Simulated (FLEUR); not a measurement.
**ErAg: parallel and opposed starts**

Aim: find out whether ErAg carries moments, and which collinear order costs least.

Method: PBE with U = 6.7 eV, J = 0.7 eV on Er f; all-electron FLAPW, Dirac cores, scalar-relativistic bands, in FLEUR MaX-R8.1.

### 1. Starting point

Symmetry: Pm-3m, No. 221, cubic system. Conventional cell: a = 3.574 Å, b = 3.574 Å, c = 3.574 Å, α = 90.00°, β = 90.00°, γ = 90.00°. Nearest to Er lie 8 Ag at 3.10 Å. Nearest to Ag lie 8 Er at 3.10 Å. Farther neighbours are not listed.

### 2. Start 1: ferro +

The parallel start is the test of whether parallel moments hold. The U counters the self-interaction that shrinks the moments of a localised shell.

The file n_mmp_mat seeds the f occupations with whole cubic orbitals by Hund's first rule, so that the U acts from the first pass. inpgen writes inp.xml from crystal.txt; cutoffs, mixing, functional, smearing and local orbitals are then set in the file. The k list default-1 (kpts.xml, not shown) is a Γ-centred 6×6×6 mesh; where the ranks do not divide the number of points, some are split in two of half the weight.

Input file inp.xml:

```
<?xml version="1.0" encoding="UTF-8" standalone="no"?>
<fleurInput fleurInputVersion="0.39">
   <comment>
      ErAg
   </comment>
   <calculationSetup>
      <cutoffs Kmax="3.6" Gmax="10.8" GmaxXC="10.8" numbands="0"/>
      <scfLoop itmax="130" minDistance="0.0001" maxIterBroyd="15" imix="Anderson" alpha="0.05" precondParam="0.0" spinf="2.0" sdNocoIR="T"/>
      <coreElectrons ctail="T" frcor="F" kcrel="0" coretail_lmax="0"/>
      <xcFunctional name="pbe" relativisticCorrections="F"/>
      <magnetism jspins="2"/>
      <soc l_soc="F" theta="0.0" phi="0.0" spav="F"/>
      <expertModes spex="0" secvar="F"/>
      <geometryOptimization l_f="F" forcealpha="1.0" forcemix="BFGS" epsdisp="0.00001" epsforce="0.00001"/>
      <ldaU l_linMix="F" mixParam="0.05" spinf="1.0"/>
   </calculationSetup>
   <cell>
      <bzIntegration valenceElectrons="39.0" mode="hist" fermiSmearingEnergy="0.00293995">
         <kPointListSelection listName="default-1"/>
         <xi:include xmlns:xi="http://www.w3.org/2001/XInclude" href="kpts.xml"> </xi:include>
      </bzIntegration>
      <xi:include xmlns:xi="http://www.w3.org/2001/XInclude" href="sym.xml"> </xi:include>
      <bulkLattice scale="1.0">
         <bravaisMatrix>
            <row-1>    6.7538811693203993     0.0000000000000000     0.0000000000000000</row-1>
            <row-2>    0.0000000000000000     6.7538811693203993     0.0000000000000000</row-2>
            <row-3>    0.0000000000000000     0.0000000000000000     6.7538811693203993</row-3>
         </bravaisMatrix>
      </bulkLattice>
   </cell>
   <atomSpecies>
      <species name="Erbium (Er3.001" element="Er" atomicNumber="68">
         <mtSphere radius="2.8" gridPoints="925" logIncrement="0.014"/>
         <atomicCutoffs lmax="10" lnonsphr="8"/>
         <electronConfig flipSpins="F">
            <coreConfig>(1s1/2) (2s1/2) (2p1/2) (2p3/2) (3s1/2) (3p1/2) (3p3/2) (4s1/2) (3d3/2) (3d5/2) (4p1/2) (4p3/2) (4d3/2) (4d5/2)</coreConfig>
            <valenceConfig>(5s1/2) (5p1/2) (5p3/2) (6s1/2) (4f5/2) (4f7/2)</valenceConfig>
            <stateOccupation state="(4f5/2)" spinUp="3.0" spinDown="2.1428571428571"/>
            <stateOccupation state="(4f7/2)" spinUp="4.0" spinDown="2.8571428571429"/>
         </electronConfig>
         <energyParameters s="6" p="6" d="5" f="4"/>
         <ldaU l="3" U="6.7" J="0.7" l_amf="F"/>
         <lo type="SCLO" l="0" n="5" eDeriv="0"/>
         <lo type="SCLO" l="1" n="5" eDeriv="0"/>
      </species>
      <species name="Silver (Ag)" element="Ag" atomicNumber="47">
         <mtSphere radius="2.8" gridPoints="925" logIncrement="0.014"/>
         <atomicCutoffs lmax="10" lnonsphr="8"/>
         <electronConfig flipSpins="F">
            <coreConfig>(1s1/2) (2s1/2) (2p1/2) (2p3/2) (3s1/2) (3p1/2) (3p3/2) (4s1/2) (3d3/2) (3d5/2)</coreConfig>
            <valenceConfig>(4p1/2) (4p3/2) (5s1/2) (4d3/2) (4d5/2)</valenceConfig>
            <stateOccupation state="(5s1/2)" spinUp="0.500000" spinDown="0.500000"/>
         </electronConfig>
         <energyParameters s="5" p="5" d="4" f="4"/>
         <lo type="SCLO" l="1" n="4" eDeriv="0"/>
      </species>
   </atomSpecies>
   <atomGroups>
      <atomGroup species="Erbium (Er3.001">
         <relPos label="                   1">1.000/2.000 1.000/2.000 1.000/2.000</relPos>
         <force calculate="T" relaxXYZ="TTT"/>
      </atomGroup>
      <atomGroup species="Silver (Ag)">
         <relPos label="                   2">.0000000000 .0000000000 .0000000000</relPos>
         <force calculate="T" relaxXYZ="TTT"/>
      </atomGroup>
   </atomGroups>
   <output dos="F" band="F" slice="F">
      <bandDOS minEnergy="-.5*Htr" maxEnergy="0.5*Htr" sigma="0.015" storeEVData="T"/>
      <plotting iplot="0" polar="F">
         <plot TwoD="T" vec1="  1.0  0.0  0.0" vec2="  0.0  1.0  0.0" vec3="  0.0  0.0  1.0" zero="  0.0  0.0  0.0" file="plot"/>
      </plotting>
      <moessbauerParams electricFieldGradient="F" isomerShift="F" coreHyperfine="F" valenceHyperfine="F"/>
   </output>
</fleurInput>
```

Input file crystal.txt:

```
ErAg
&input film=F cartesian=F /
3.57400000000  0.00000000000  0.00000000000
0.00000000000  3.57400000000  0.00000000000
0.00000000000  0.00000000000  3.57400000000
1.8897261246
1.0 1.0 1.0

2
68 0.50000000000  0.50000000000  0.50000000000 : 3.001
47 0.00000000000  0.00000000000  0.00000000000

&kpt div1=6 div2=6 div3=6 gamma=T /
```

The run is started by

```sh
> OMP_NUM_THREADS=1 inpgen -f crystal.txt > inpgen.log  # inp.xml is then edited as shown
> OMP_NUM_THREADS=1 mpirun -n 4 fleur_MPI > fleur.log
```

The program printed:

```text
Welcome to FLEUR        (www.flapw.de)
      MaX-Release 8.1          (www.max-centre.eu)

 ========== k-point set info ==========
 Selected k-point list: default-1
 k-point list type: mesh
 6 x 6 x 6
 Number of k points: 20

 ------------Calculation Setup---------------------------
 Number of MPI-tasks      :            4
 Number of PE/node        :            4
 Number of OMP-threads    :            1
 k-points in parallel     :            4
 pe's per k-point         :            1
 No of k-point loops      :            5
 Eigenvalue solver        :       lapack
 Number of basis functions:          292
 Approximate size of matrices (H+S) per k-point:         0.001 GB
 --------------------------------------------------------
 Iteration:     1   Distance:      52.57613800 me/bohr^3
 Iteration:     2   Distance:      48.24714883 me/bohr^3
 Iteration:     3   Distance:      42.57545795 me/bohr^3
 Iteration:     4   Distance:      81.53776166 me/bohr^3
 Iteration:     5   Distance:      39.93048719 me/bohr^3
 Iteration:     6   Distance:      15.92038902 me/bohr^3
 Iteration:     7   Distance:      11.74168797 me/bohr^3
 Iteration:     8   Distance:       7.07482967 me/bohr^3
 Iteration:     9   Distance:       5.64188115 me/bohr^3
 Iteration:    10   Distance:       6.16621090 me/bohr^3
 Iteration:    11   Distance:       6.05542366 me/bohr^3
 Iteration:    12   Distance:       4.79233980 me/bohr^3
 Iteration:    13   Distance:       3.89451463 me/bohr^3
 Iteration:    14   Distance:       1.49305310 me/bohr^3
 Iteration:    15   Distance:       1.13829481 me/bohr^3
 Iteration:    16   Distance:       0.61167756 me/bohr^3
 Iteration:    17   Distance:       0.23052623 me/bohr^3
 Iteration:    18   Distance:       0.37766217 me/bohr^3
 Iteration:    19   Distance:       0.05252308 me/bohr^3
 Iteration:    20   Distance:       0.05015614 me/bohr^3
 Iteration:    21   Distance:       0.02705130 me/bohr^3
 Iteration:    22   Distance:       0.05956767 me/bohr^3
 Iteration:    23   Distance:       0.00258892 me/bohr^3
 Iteration:    24   Distance:       0.00233867 me/bohr^3
 Iteration:    25   Distance:       0.00379247 me/bohr^3
 Iteration:    26   Distance:       0.00060684 me/bohr^3
 Iteration:    27   Distance:       0.00080501 me/bohr^3
 Iteration:    28   Distance:       0.00015392 me/bohr^3
 Iteration:    29   Distance:       0.00004886 me/bohr^3

 ********************************************************************
 Run finished successfully
 Stop message:
   all done
 ********************************************************************

--- out.xml (last complete iteration) ---
<iteration numberForCurrentRun="   29" overallNumber="   29">
         [... left out ...]
         <bandgap value="0.0000000000" units="eV"/>
         <sumValenceSingleParticleEnergies value="-14.6933838821" units="Htr"/>
         <FermiEnergy value="0.3023412570" units="Htr"/>
         <valenceDensity>
            <mtCharges spin="1">
               <mtCharge atomType="1" total="11.5376270" s="1.1426586" p="3.0328163" d="0.3745446" f="6.9843234"/>
               <mtCharge atomType="2" total="8.2790713" s="0.3754060" p="3.2431998" d="4.6529688" f="0.0051751"/>
            </mtCharges>
            <mtCharges spin="2">
               <mtCharge atomType="1" total="8.6134719" s="1.1375222" p="3.0211322" d="0.3323469" f="4.1192128"/>
               <mtCharge atomType="2" total="8.2697113" s="0.3775983" p="3.2321128" d="4.6525925" f="0.0052110"/>
            </mtCharges>
            <spinDependentCharge spin="1" total="20.9863714" interstitial="1.1696731" mtSpheres="19.8166983"/>
            <spinDependentCharge spin="2" total="18.0136286" interstitial="1.1304455" mtSpheres="16.8831831"/>
            <totalCharge value="39.0000000000"/>
         </valenceDensity>
         [... left out ...]
         <allElectronCharges>
            <spinDependentCharge spin="1" total="58.9863714" interstitial="1.1697508" mtSpheres="57.8166205"/>
            <spinDependentCharge spin="2" total="56.0136286" interstitial="1.1305233" mtSpheres="54.8831053"/>
            <totalCharge value="114.9999999812"/>
         </allElectronCharges>
         <magneticMomentsInMTSpheres units="muBohr">
            <globalMagMoment atomType="1" vec="0.00000   0.00000   2.92416"/>
            <localMagMoment atomType="1" vec="0.00000   0.00000   2.92416"/>
            <globalMagMoment atomType="2" vec="0.00000   0.00000   0.00936"/>
            <localMagMoment atomType="2" vec="0.00000   0.00000   0.00936"/>
         </magneticMomentsInMTSpheres>
         <moessbauerParams unitsHFF="kG" unitsIS="e/bohr^3" unitsEFG="Htr/bohr^2">
         </moessbauerParams>
         <totalEnergy value="   -18417.0353720088" units="Htr">
            <sumOfEigenvalues value="   -11216.7277919152">
               <coreElectrons value="-11202.0344080331"/>
               <valenceElectrons value="-14.6933838821"/>
            </sumOfEigenvalues>
            <densityCoulombPotentialIntegral value="-30680.4691701811"/>
            <densityEffectivePotentialIntegral value="-31240.6301765706"/>
            <chargeDenXCDenIntegral value="-428.7342990116"/>
            <FockExchangeEnergyValence value="0.0000000000"/>
            <FockExchangeEnergyCore value="0.0000000000"/>
            <atomTypeDependentContributions atomType="1">
               <electronNucleiInteractionDifferentMTs value="16185.9027286810"/>
               <MadelungTerm value="-30.8883383936"/>
            </atomTypeDependentContributions>
            <atomTypeDependentContributions atomType="2">
               <electronNucleiInteractionDifferentMTs value="6444.6692592705"/>
               <MadelungTerm value="-11.7112857244"/>
            </atomTypeDependentContributions>
            <dftUCorrection value="-1.2027395075"/>
            <tkbTimesEntropy value="0.0020880677"/>
            <freeEnergy value="-18417.0374600765"/>
            <extrapolationTo0K value="-18417.0364160427"/>
         </totalEnergy>
         <ldaUDensityMatrix>
            <densityMatrixFor spin="1" atomType="1" uIndex="1" l="3" U="6.70000000" J="0.70000000">
               (+0.99777,+0.00000) (+0.00000,+0.00000) (+0.00000,+0.00000) (+0.00000,+0.00000) (-0.00005,+0.00000) (+0.00000,+0.00000) (+0.00000,+0.00000)
               (+0.00000,+0.00000) (+0.99773,+0.00000) (+0.00000,+0.00000) (+0.00000,+0.00000) (+0.00000,+0.00000) (+0.00010,+0.00000) (+0.00000,+0.00000)
               (+0.00000,+0.00000) (+0.00000,+0.00000) (+0.99780,+0.00000) (+0.00000,+0.00000) (+0.00000,+0.00000) (+0.00000,+0.00000) (-0.00005,+0.00000)
               (+0.00000,+0.00000) (+0.00000,+0.00000) (+0.00000,+0.00000) (+0.99773,+0.00000) (+0.00000,+0.00000) (+0.00000,+0.00000) (+0.00000,+0.00000)
               (-0.00005,+0.00000) (+0.00000,+0.00000) (+0.00000,+0.00000) (+0.00000,+0.00000) (+0.99780,+0.00000) (+0.00000,+0.00000) (+0.00000,+0.00000)
               (+0.00000,+0.00000) (+0.00010,+0.00000) (+0.00000,+0.00000) (+0.00000,+0.00000) (+0.00000,+0.00000) (+0.99773,+0.00000) (+0.00000,+0.00000)
               (+0.00000,+0.00000) (+0.00000,+0.00000) (-0.00005,+0.00000) (+0.00000,+0.00000) (+0.00000,+0.00000) (+0.00000,+0.00000) (+0.99777,+0.00000)
            </densityMatrixFor>
            <densityMatrixFor spin="2" atomType="1" uIndex="1" l="3" U="6.70000000" J="0.70000000">
               (+0.40164,+0.00000) (+0.00000,+0.00000) (+0.00000,+0.00000) (+0.00000,+0.00000) (-0.46110,+0.00000) (+0.00000,+0.00000) (+0.00000,+0.00000)
               (+0.00000,+0.00000) (+0.99598,+0.00000) (+0.00000,+0.00000) (+0.00000,+0.00000) (+0.00000,+0.00000) (+0.00094,+0.00000) (+0.00000,+0.00000)
               (+0.00000,+0.00000) (+0.00000,+0.00000) (+0.63975,+0.00000) (+0.00000,+0.00000) (+0.00000,+0.00000) (+0.00000,+0.00000) (-0.46110,+0.00000)
               (+0.00000,+0.00000) (+0.00000,+0.00000) (+0.00000,+0.00000) (+0.04447,+0.00000) (+0.00000,+0.00000) (+0.00000,+0.00000) (+0.00000,+0.00000)
               (-0.46110,+0.00000) (+0.00000,+0.00000) (+0.00000,+0.00000) (+0.00000,+0.00000) (+0.63975,+0.00000) (+0.00000,+0.00000) (+0.00000,+0.00000)
               (+0.00000,+0.00000) (+0.00094,+0.00000) (+0.00000,+0.00000) (+0.00000,+0.00000) (+0.00000,+0.00000) (+0.99598,+0.00000) (+0.00000,+0.00000)
               (+0.00000,+0.00000) (+0.00000,+0.00000) (-0.46110,+0.00000) (+0.00000,+0.00000) (+0.00000,+0.00000) (+0.00000,+0.00000) (+0.40164,+0.00000)
            </densityMatrixFor>
         </ldaUDensityMatrix>
         <ldaUDensityMatrixConvergence>
            <distance spin="1" distance="0.000000"/>
            <distance spin="2" distance="0.000003"/>
         </ldaUDensityMatrixConvergence>
         <densityConvergence units="me/bohr^3">
            <chargeDensity spin="1" distance="0.0000013195"/>
            <chargeDensity spin="2" distance="0.0000486564"/>
            <overallChargeDensity distance="0.0000484867"/>
            <spinDensity distance="0.0000488612"/>
         </densityConvergence>
      </iteration>
```

Elapsed: 29 s, on 4 MPI ranks of Intel Xeon Platinum 8259CL at 2.50GHz (Skylake/Cascade Lake), shared host; peak memory 0.27 GiB; 1.9 min of CPU time.

Numbers from this step:

| Quantity | Value |
| --- | --- |
| free energy | -501153.1198 eV |
| program's band gap on this mesh (in a metal only a level spacing) | 0 eV |
| magnetization | 2.973 μB |
| final state | ferromagnetic |
| largest moment | 2.924 μB |

After 29 cycles the largest moment stands at 2.92 μB.

[end of part 1 of 3]

[Logs and program files are shortened in this print: banners, set-up blocks, solver, clock and traceback lines can be left out without a mark of their own.]

[Logs are printed without paths, hosts, clocks, repeated set-up lines and the standing remarks that a program may print on its own settings, such as how far it seeks lower states.]

[Hosts, paths, dates, database ids (printed as entryN), source tags and the programs' standing remarks are cut or masked in the printed files.]

[Where a cell is said to come from a database of computed structures, the database is the Materials Project.]
